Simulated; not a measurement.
## Monolayer InCl: surface electronic structure

How far below the vacuum do the levels of monolayer InCl lie, and where along the normal do they sit?

Calculated with an electronic-structure code; DFT, PBEsol, plane-wave PAW, default files, scalar-relativistic, in the first sound run; inputs show where later runs differ.

## Step 1: Set-up

Symmetry: Cmc2_1, No. 36, orthorhombic system. Conventional cell: a = 4.411 Å, b = 12.440 Å, c = 4.544 Å, α = 90.00°, β = 90.00°, γ = 90.00°. Nearest to In lie 3 Cl at 2.87 to 3.16 Å. Cl has 3 In at 2.87 to 3.16 Å nearest. Farther neighbours and most contacts between anions are not listed.

## Step 2: The crystal that the slab is cut from

The crystal itself, as given and without relaxation, is the reference for what the surface changes.

input.yaml

```yaml
crystal:
  lattice:
    - [2.205718, -6.219938, 0.0]
    - [2.205718, 6.219938, 0.0]
    - [0.0, 0.0, 4.544146]
  atoms:
    - { symbol: In, position: [0.613621, 0.386379, 0.750097] }
    - { symbol: In, position: [0.386379, 0.613621, 0.250097] }
    - { symbol: Cl, position: [0.844461, 0.155539, 0.765903] }
    - { symbol: Cl, position: [0.155539, 0.844461, 0.265903] }
kpoints:
  mp_grid: { grid: [6, 6, 6] }
scf:
  occupations: { method: fermi_dirac, width: 0.02 }
  n_extra_bands: 4
hamiltonian:
  xc: pbesol
  pseudopotentials: { kind: paw }
output:
  forces: true
  stress: true
```

Started as:

```console
> dft run input.yaml --threads 2 --pin off --max-ram 4096MiB --backend cpu --events-out ev --progress --plain --runs-dir out
```

Numbers of over 12 decimals in the logs are rounded to 6 here.

The log of the run:

```text
scf.n_extra_bands = 4 over 20 filled bands (N_el = 40.0): the run solves 24 bands
Engine: dft, aarch64-unknown-linux-gnu
Pseudopotentials: kind: paw
Pseudopotential: In, paw, valence charge 13, recommended cutoff 420 eV (normal), In.paw
Pseudopotential: Cl, paw, valence charge 7, recommended cutoff 420 eV (normal), Cl.paw
Functional definition: PBEsol
  exchange = pbesol_x
  correlation = pbesol_c
Crystal: 4 atoms, lattice volume = 124.686 Å³
Basis set: ecut = 420 eV, 2445 PW (Γ), exchange–correlation on 90×90×64 points (8 copies of the dense FFT grid, shifted against one another)
Bands: 24, of which v1, the nominal top of the filled ones, is band 20 counted from 1 (19 counted from 0)
Symmetry: 4 space group operations
Space group: Cmc21 (ITA 36), of the structure as read, at distance tolerance 5.0e-5 Å
k-points: 52 of 216 (time reversal used)
Non-local potential: In, projectors of the file, l = 0: 2, l = 1: 2, l = 2: 2, l = 3: 2
Non-local potential: Cl, projectors of the file, l = 0: 2, l = 1: 2, l = 2: 2
PAW form: soft (Blöchl's): semilocal exchange-correlation on the pseudo side does not see the compensation charge
PAW frozen core: In, regenerated for the run's functional, and the local potential with it (the file was generated under x = pbe(κ = 0.804, μ = 0.219515), c = pbe(β = 0.066725))
PAW frozen core: Cl, regenerated for the run's functional, and the local potential with it (the file was generated under x = pbe(κ = 0.804, μ = 0.219515), c = pbe(β = 0.066725))
PAW one-centre angular grid: In, 590 points (default); XC on 64 Gauss nodes
PAW one-centre angular grid: Cl, 110 points (default); XC on 64 Gauss nodes
Initial density: superposition of atomic densities (neutral atoms: chi_scale 0, normalization atom), corrected by the library's trained network
Initial wavefunctions: pseudopotential atomic-orbital guess
Functional: x = pbesol(κ = 0.804, μ = 0.123457), c = pbesol(β = 0.046)
SCF iter   1: F=—  HF=-13175.428822 eV  |F-HF|=—  |Δ(HF+E_count)|=         —  Δρ=4.18e-3  dr2=3.45e-2  ethr=1.77e-3  ⟨swp⟩=6.9  Hψ=5559  notcnv=0
preconditioner: auto → Resta (q_TF=auto, 2.257 Å⁻¹)  ε∞=3.7  [insulator: Δε(μ)=1.348 eV  Ē_g=12.734 eV  σ=0.020 eV  W_gap=1.00  n_scr=26 (ndim 8)  ℏωp=21.0 eV  f_vac=0.028  D(μ)=0.00/eV (n_scr^D=0)  ε∞_Penn≈3.7]
SCF iter   2: F=—  HF=-13175.415522 eV  |F-HF|=—  |Δ(HF+E_count)|=   1.33e-2  Δρ=1.40e-3  dr2=3.42e-3  ethr=8.63e-5  ⟨swp⟩=2.1  Hψ=2237  notcnv=0
SCF iter   3: F=—  HF=-13175.414789 eV  |F-HF|=—  |Δ(HF+E_count)|=   7.32e-4  Δρ=4.52e-4  dr2=2.15e-4  ethr=8.55e-6  ⟨swp⟩=3.0  Hψ=2482  notcnv=0
SCF iter   4: F=—  HF=-13175.414841 eV  |F-HF|=—  |Δ(HF+E_count)|=   5.20e-5  Δρ=1.44e-4  dr2=3.74e-5  ethr=5.36e-7  ⟨swp⟩=2.5  Hψ=2158  notcnv=0
SCF iter   5: F=—  HF=-13175.414858 eV  |F-HF|=—  |Δ(HF+E_count)|=   1.67e-5  Δρ=3.15e-5  dr2=1.95e-6  ethr=9.34e-8  ⟨swp⟩=2.0  Hψ=1681  notcnv=0
SCF iter   6: F=—  HF=-13175.414861 eV  |F-HF|=—  |Δ(HF+E_count)|=   2.77e-6  Δρ=9.50e-6  dr2=1.23e-7  ethr=4.86e-9  ⟨swp⟩=2.0  Hψ=2288  notcnv=0
SCF iter   7: F=-13175.414861 eV  HF=-13175.414861 eV  |F-HF|=1.55e-9  |Δ(HF+E_count)|=   1.13e-7  Δρ=2.38e-6  dr2=1.02e-8  ethr=2.50e-10  ⟨swp⟩=4.1  Hψ=4377  notcnv=0
SCF 1 converged in 7 iterations: F = -13175.414861 eV  dr2 = 1.02e-8
  greatest PAW one-centre occupation: 0.985 electrons in one spin orbital (limit 2), on the In atom at site 0 (counted from 0), in its partial waves of l = 2
SCF converged after 7 iterations
Free energy (F): -13175.414861 eV
Harris-Foulkes:  -13175.414861 eV  (|F-HF|=1.55e-9)
Internal energy: -13175.414861 eV  (E = F + TS)
E sigma→0 (E₀):  -13175.414861 eV
Fermi energy:    5.001711 eV
--- Per-component energies (eV) ---
  E_band       = -205.128789
  E_kinetic    = 796.276179
  E_local      = -3137.119232  (includes V_loc(G=0)·N_el)
  E_nonlocal   = 792.435756
  E_hartree    = 1182.855884
  E_xc         = -638.297888
  E_vxc        = -440.519278  (∫ρ·V_xc dr)
  E_paw        = -9440.371337  (= ΣΔE_a)
  E_vpaw       = -581.915853  (= ΣTr[D̂ρ^β])
  E_aug_tail   = 0.000237  (compensation charges beyond the density's cutoff)
  E_ewald      = -2731.823129
  E_core_change = 0.628669  (= ΣΔE_core)
  E_smearing   = -0.000000  (= −TS)
  E_closure    = 0.000000  (closes the sum)
  Σ components = -13175.414861   (vs F -13175.414861, Δ=0.00e0)
--- Forces (eV/Å), atoms counted from 1 ---
  atom   1  In     0.00000000    -0.11790027    -0.00440174
  atom   2  In     0.00000000     0.11790027    -0.00440174
  atom   3  Cl     0.00000000     0.06438546     0.00439631
  atom   4  Cl     0.00000000    -0.06438546     0.00439631
  max |Σ_I F_I| component: 1.09e-5 eV/Å
--- Stress (GPa, compression-positive) ---
       -1.966369       0.000000       0.000000
        0.000000      -2.040990       0.000000
        0.000000       0.000000      -2.170475
  P = ⅓ Tr σ = -2.0593 GPa (-20.593 kbar)
```

The job ended after 5.5 s (2 threads of Arm Neoverse V2, shared host; peak memory 0.41 GiB; 11 s of CPU time).

Reading the cycles: dr2 is the Hartree energy of the density residual (eV), the measure of convergence; HF is the Harris–Foulkes estimate of the energy, which meets the free energy F at convergence.

Numbers from this step:

- free energy: -13175.4149 eV
- Fermi energy: 5.002 eV
- gap by band count: 1.386 eV
- symmetry operations: 4
- pressure: -2.059 GPa

Forces of up to 0.12 eV/Å remain, so this geometry is not at rest at this level. At -2.1 GPa the cell is away from the equilibrium volume of this level: left free, it would shrink.

## Step 3: Relaxing the atoms

System of this step: InCl. The cell holds 4 atoms: 2 In and 2 Cl. Its edges and angles: a = 4.544 Å, b = 4.411 Å, c = 18.393 Å, α = 90.0°, β = 90.0°, γ = 90.0°. It derives from InCl. How the cell was made: sheets cut from a layered crystal; 1 sheet. Regions: L1, 1 atom (1 In); L2, 1 atom (1 Cl); L3, 1 atom (1 Cl); rest, 1 atom (1 In). Vacuum lies along c.

Levels and vacuum steps follow bond lengths, so the atoms are relaxed first. A dispersion term is on.

input.yaml

```yaml
crystal:
  lattice:
    - [4.544146, 0.0, 0.0]
    - [0.0, 4.411436, 0.0]
    - [0.0, 0.0, 18.393075698]
  atoms:
    - { symbol: In, position: [0.750097, 0.0, 0.592237855] }
    - { symbol: Cl, position: [0.265903, 0.5, 0.563887256] }
    - { symbol: Cl, position: [0.765903, 0.0, 0.436112744] }
    - { symbol: In, position: [0.250097, 0.5, 0.407762145] }
kpoints:
  mp_grid: { grid: [6, 6, 1] }
scf:
  occupations: { method: fermi_dirac, width: 0.02 }
  n_extra_bands: 8
hamiltonian:
  xc: pbesol
  pseudopotentials: { kind: paw }
  dispersion: d3bj
output:
  forces: true
  write_potential: true
  volumetric_format: []
relax:
  f_tol: 0.03
  max_steps: 45
  cell: { fix: [c, alpha, beta] }
```

The log of the run:

```text
[...]
Crystal: 4 atoms, lattice volume = 368.711 Å³
Basis set: ecut = 420 eV, 7249 PW (Γ), exchange–correlation on 64×60×250 points (8 copies of the dense FFT grid, shifted against one another)
Bands: 28, of which v1, the nominal top of the filled ones, is band 20 counted from 1 (19 counted from 0)
Symmetry: 4 space group operations
[...]
k-points: 16 of 36 (time reversal used)
[...]
SCF iter   1: F=—  HF=-13175.757543 eV  |F-HF|=—  |Δ(HF+E_count)|=         —  Δρ=2.34e-3  dr2=3.78e-2  ethr=1.77e-3  ⟨swp⟩=8.2  Hψ=2290  notcnv=0  defer=1
[...]
SCF iter   7: F=-13175.745739 eV  HF=-13175.745739 eV  |F-HF|=7.92e-9  |Δ(HF+E_count)|=   2.67e-7  Δρ=8.83e-7  dr2=3.16e-9  ethr=2.50e-10  ⟨swp⟩=8.9  Hψ=2721  notcnv=0
SCF 1 converged in 7 iterations: F = -13175.745739 eV  dr2 = 3.16e-9
[...]
relax step   1: F+E_penalty+E_count = -13175.74573905 eV  Δ(F+E_penalty+E_count) = +0.000e0 eV  max|allowed force component| = 2.660e-1 eV/Å  Δτ_max = 0.0000 Å  P = -0.701 GPa  Ω = 368.711 Å³  fix = [c, alpha, beta]  reactions: c -0.533 GPa  (7 SCF iters, dr2 threshold 1.00e-7 eV, accepted)
Crystal: 4 atoms, lattice volume = 355.918 Å³
Basis set: ecut = 420 eV, 7001 PW (Γ), exchange–correlation on 64×60×250 points (8 copies of the dense FFT grid, shifted against one another)
[...]
iter 1 solved again at ethr=4.67e-5 eV; its pass at ethr=3.10e-3 eV (dr2=1.87e-2 eV) is discarded
[...]
SCF iter   6: F=-13175.786672 eV  HF=-13175.786672 eV  |F-HF|=1.10e-7  |Δ(HF+E_count)|=   2.14e-6  Δρ=6.57e-6  dr2=1.52e-7  ethr=1.00e-9  ⟨swp⟩=7.9  Hψ=3096  notcnv=0
WARN: dispersion: an atom stands within reach of a switch of its C6 between two reference coordination numbers of its element: through that C6 alone, e_disp changes by 0.025 eV or more while the distances to its neighbours run over a stretch of 0.05 Å that contains this geometry (sites counted from 0 in the run's list of atoms or, in a supercell that it derives, in that cell's: here a list of 4) — site 0 (In): coordination number 2.402 (about 2.10 to 2.70 with every neighbour 0.05 Å farther or nearer), switch near 2.437 between the references 1.938 (weight 0.57) and 2.935 (weight 0.43), e_disp changing by some 0.03 eV; [rest of the remark cut]
SCF 2 converged in 6 iterations: F = -13175.786672 eV  dr2 = 1.52e-7
[...]
relax step   2: F+E_penalty+E_count = -13175.78667198 eV  Δ(F+E_penalty+E_count) = -4.093e-2 eV  max|allowed force component| = 1.610e-1 eV/Å  Δτ_max = 0.0604 Å  P = +0.183 GPa  Ω = 355.918 Å³  energy of the carried Pulay correction = +4.588e-4 eV  fix = [c, alpha, beta]  reactions: c +0.198 GPa  (6 SCF iters, dr2 threshold 4.00e-7 eV, accepted)
Crystal: 4 atoms, lattice volume = 356.366 Å³
Basis set: ecut = 420 eV, 7009 PW (Γ), exchange–correlation on 64×60×250 points (8 copies of the dense FFT grid, shifted against one another)
[...]
SCF iter   5: F=-13175.797233 eV  HF=-13175.797232 eV  |F-HF|=2.09e-7  |Δ(HF+E_count)|=   7.10e-7  Δρ=8.74e-6  dr2=2.20e-7  ethr=1.00e-9  ⟨swp⟩=9.8  Hψ=2969  notcnv=0
[...]
SCF 3 converged in 5 iterations: F = -13175.797233 eV  dr2 = 2.20e-7
relax step   3: F+E_penalty+E_count = -13175.79723252 eV  Δ(F+E_penalty+E_count) = -1.056e-2 eV  max|allowed force component| = 3.909e-2 eV/Å  Δτ_max = 0.0399 Å  P = -0.041 GPa  Ω = 356.366 Å³  energy of the carried Pulay correction = +4.423e-4 eV  fix = [c, alpha, beta]  reactions: c +0.018 GPa  (5 SCF iters, dr2 threshold 4.00e-7 eV, accepted)
[...]
relax step   4: F+E_penalty+E_count = -13175.80296006 eV  Δ(F+E_penalty+E_count) = -5.728e-3 eV  max|allowed force component| = 1.974e-2 eV/Å  Δτ_max = 0.0460 Å  P = -0.090 GPa  Ω = 352.695 Å³  energy of the carried Pulay correction = +5.785e-4 eV  fix = [c, alpha, beta]  reactions: c -0.031 GPa  (6 SCF iters, dr2 threshold 9.55e-8 eV, accepted)
[...]
relax step   5: F+E_penalty+E_count = -13175.80477852 eV  Δ(F+E_penalty+E_count) = -1.818e-3 eV  max|allowed force component| = 2.482e-2 eV/Å  Δτ_max = 0.0219 Å  P = +0.055 GPa  Ω = 347.964 Å³  energy of the carried Pulay correction = +7.574e-4 eV  fix = [c, alpha, beta]  reactions: c +0.042 GPa  (6 SCF iters, dr2 threshold 5.01e-8 eV, accepted)
[...]
relax step   6: F+E_penalty+E_count = -13175.80541839 eV  Δ(F+E_penalty+E_count) = -6.399e-4 eV  max|allowed force component| = 1.201e-2 eV/Å  Δτ_max = 0.0059 Å  P = +0.027 GPa  Ω = 348.429 Å³  energy of the carried Pulay correction = +7.396e-4 eV  fix = [c, alpha, beta]  reactions: c +0.019 GPa  (5 SCF iters, dr2 threshold 1.75e-8 eV, accepted)
[...]
relax step   7: F+E_penalty+E_count = -13175.80571610 eV  Δ(F+E_penalty+E_count) = -2.977e-4 eV  max|allowed force component| = 2.723e-3 eV/Å  Δτ_max = 0.0079 Å  P = -0.010 GPa  Ω = 349.158 Å³  energy of the carried Pulay correction = +7.119e-4 eV  fix = [c, alpha, beta]  reactions: c -0.010 GPa  (8 SCF iters, accepted)
Basis set: ecut = 420 eV, 6853 PW (Γ), exchange–correlation on 60×60×250 points (8 copies of the dense FFT grid, shifted against one another)
[...]
SCF iter   5: F=-13175.805047 eV  HF=-13175.805047 eV  |F-HF|=1.82e-11  |Δ(HF+E_count)|=  7.13e-10  Δρ=1.42e-7  dr2=3.74e-11  ethr=1.00e-12  ⟨swp⟩=5.3  Hψ=2429  notcnv=0
[...]
SCF 8 converged in 5 iterations: F = -13175.805047 eV  dr2 = 3.74e-11
relax step   8: F+E_penalty+E_count = -13175.80504651 eV  Δ(F+E_penalty+E_count) = +6.696e-4 eV  max|allowed force component| = 2.623e-3 eV/Å  Δτ_max = 0.0000 Å  P = -0.010 GPa  Ω = 349.158 Å³  fix = [c, alpha, beta]  reactions: c -0.009 GPa  stress off target by 1.51e-2 GPa on what of the cell is left free  SCF on the basis re-selected at this cell (its energy is not comparable with the rows above)  (5 SCF iters)
basis re-selected at this cell: Δ(F+E_penalty+E_count) = +6.696e-4 eV, ΔP = -0.000 GPa vs the last step (what re-selecting the basis moved, of the pressure what is left beyond the Pulay correction that the steps carried, after the strain that the cell walked since its last selection, with what the two solves' SCF thresholds leave and, on support functions, any second-order correction that the steps lacked; it is no measure of the basis error at this ecutwfc). The dense FFT grid was sized anew with the basis: this SCF ran on 30×30×125 points, the steps before it on 32×30×125, so part of this shift can come from that change (see relax.cell in the input reference). [rest of the remark cut]
WARN: The output density's exchange-correlation potential varies sharply where the density is thin. Do not read a vacuum level from v_tot or v_xc, or from such a field of the output density. On a cell that repeats whose density bears no net charge and no dipole along the vacuum's axis use v_es (v_loc + v_h of the components); under efield.dipole_correction with no amplitude use v_es + v_field, which holds any externa [...]
dispersion: the relaxed geometry stands within reach of a switch of an atom's C6, across which e_disp changes (each atom's share, over what another start of this relaxation can change, by strains that relax.cell.fix and crystal.periodic leave, which move a neighbour at the mean distance by 0.05 Å at the most, and each atom moved with its periodic images by 0.025 Å at the most, and none along a coordinate that relax.c [...]
SCF converged after 5 iterations
Free energy (F): -13175.805047 eV
[...]
Internal energy: -13175.805047 eV  (E = F + TS)
E sigma→0 (E₀):  -13175.805047 eV
Fermi energy:    -0.683531 eV
[...]
--- Forces (eV/Å), atoms counted from 1 ---
  atom   1  In    -0.00194804    -0.00000000    -0.00262331
  atom   2  Cl     0.00194805     0.00000000    -0.00053847
  atom   3  Cl     0.00194805     0.00000000     0.00053847
  atom   4  In    -0.00194804    -0.00000000     0.00262331
  max |Σ_I F_I| component: 1.92e-8 eV/Å
--- Stress (GPa, compression-positive) ---
       -0.015113      -0.000000       0.000000
       -0.000000      -0.005411      -0.000000
        0.000000      -0.000000      -0.009382
  P = ⅓ Tr σ = -0.0100 GPa (-0.100 kbar)
--- Band table (eV; the first three rows and the last of 16) ---
  k-point 0: bands = [... 16 lower, -4.4670, -3.9620, -3.9453, -2.3359, 1.1170, 1.8664, 3.3129, 3.7637, ... 4 higher]
  k-point 1: bands = [... 16 lower, -4.4984, -3.9377, -3.2407, -2.3355, 1.3384, 1.8765, 2.7103, 3.0804, ... 4 higher]
  k-point 2: bands = [... 16 lower, -4.2086, -3.9336, -2.4042, -2.2667, 0.9948, 1.5921, 2.0374, 2.6882, ... 4 higher]
  k-point 15: bands = [... 16 lower, -4.5240, -4.5240, -3.0319, -3.0319, 2.2383, 2.2383, 2.6824, 2.6824, ... 4 higher]
--- Relaxed structure (7 steps of the walk, 7 accepted, 1 SCFs on fresh bases) ---
  F+E_penalty+E_count = -13175.80504651 eV   max|allowed force component| = 2.623e-3 eV/Å   (the final SCF, on the basis selected at the relaxed cell)
  cell:  # Å, volume = 349.1578 Å³
    - [4.368385, 0.0, 0.0]
    - [0.0, 4.345567, 0.0]
    - [0.0, 0.0, 18.393075698]
  atoms:
    - { symbol: In, position: [0.758492, 0.0, 0.594431] }
    - { symbol: Cl, position: [0.257508, 0.500000, 0.558670] }
    - { symbol: Cl, position: [0.757508, 0.0, 0.441330] }
    - { symbol: In, position: [0.258492, 0.500000, 0.405569] }
```

It took 36 s on 2 threads; peak memory 0.55 GiB; 72 s of CPU time.

The steps of the relaxation:

| step | energy less that of the first step (eV) | largest force component (eV/Å) | pressure (GPa) | volume (Å³) |
| --- | --- | --- | --- | --- |
| 1 | 0.0000 | 0.2660 | -0.70 | 368.71 |
| 2 | -0.0409 | 0.1610 | 0.18 | 355.92 |
| 3 | -0.0515 | 0.0391 | -0.04 | 356.37 |
| 4 | -0.0572 | 0.0197 | -0.09 | 352.70 |
| 5 | -0.0590 | 0.0248 | 0.06 | 347.96 |
| 6 | -0.0597 | 0.0120 | 0.03 | 348.43 |
| 7 | -0.0600 | 0.0027 | -0.01 | 349.16 |
| 8* | -0.0593 | 0.0026 | -0.01 | 349.16 |

Relaxation steps marked * repeat the geometry before them on a plane-wave basis chosen anew for their cell, so energy and pressure can jump there.

The run keeps the 4 symmetry operations that it works with, so distortions that break them were not tested.

| cell as run | before | after | change |
| --- | --- | --- | --- |
| a (Å) | 4.544 | 4.368 | -3.9 % |
| b (Å) | 4.411 | 4.346 | -1.5 % |

The atoms that moved most (Å, along periodic axes as changes of fractional coordinates times the final cell, across vacuum about the mean position):

| atom | dx | dy | dz | length |
| --- | --- | --- | --- | --- |
| Cl2 | -0.037 | 0.000 | -0.096 | 0.103 |
| Cl3 | -0.037 | 0.000 | 0.096 | 0.103 |
| In1 | 0.037 | 0.000 | 0.040 | 0.055 |
| In4 | 0.037 | 0.000 | -0.040 | 0.055 |

Final coordinates:

```xyz
4
Lattice="4.3684 0.0000 0.0000 0.0000 4.3456 0.0000 0.0000 0.0000 18.3931" Properties=species:S:1:pos:R:3
In    3.3134    0.0000   10.9334
Cl    1.1249    2.1728   10.2757
Cl    3.3091    0.0000    8.1174
In    1.1292    2.1728    7.4597
```

Numbers from this step:

| Quantity | Value |
| --- | --- |
| free energy | -13175.8050 eV |
| Fermi energy | -0.6835 eV |
| pressure | -0.009969 GPa |
| gap on the k-mesh | 2.804 eV |
| ionisation potential, upper face | 5.306 eV |
| upper vacuum level less the lowest empty level (Kohn–Sham affinity) | 2.502 eV |
| ionisation potential, lower face | 5.306 eV |

The relaxation ends with a largest force component of 0.0026 eV/Å.

[end of part 1 of 3]

[Logs are printed without paths, hosts, clocks, repeated set-up lines and the standing remarks that a program may print on its own settings, such as how far it seeks lower states.]

[Hosts, paths, dates, database ids (printed as entryN), source tags and the programs' standing remarks are cut or masked in the printed files.]

[Maps of the electrostatic potential energy from the program leave out the sawtooth potential of an applied field or a dipole correction, so their vacuum need not be flat; work functions include it.]
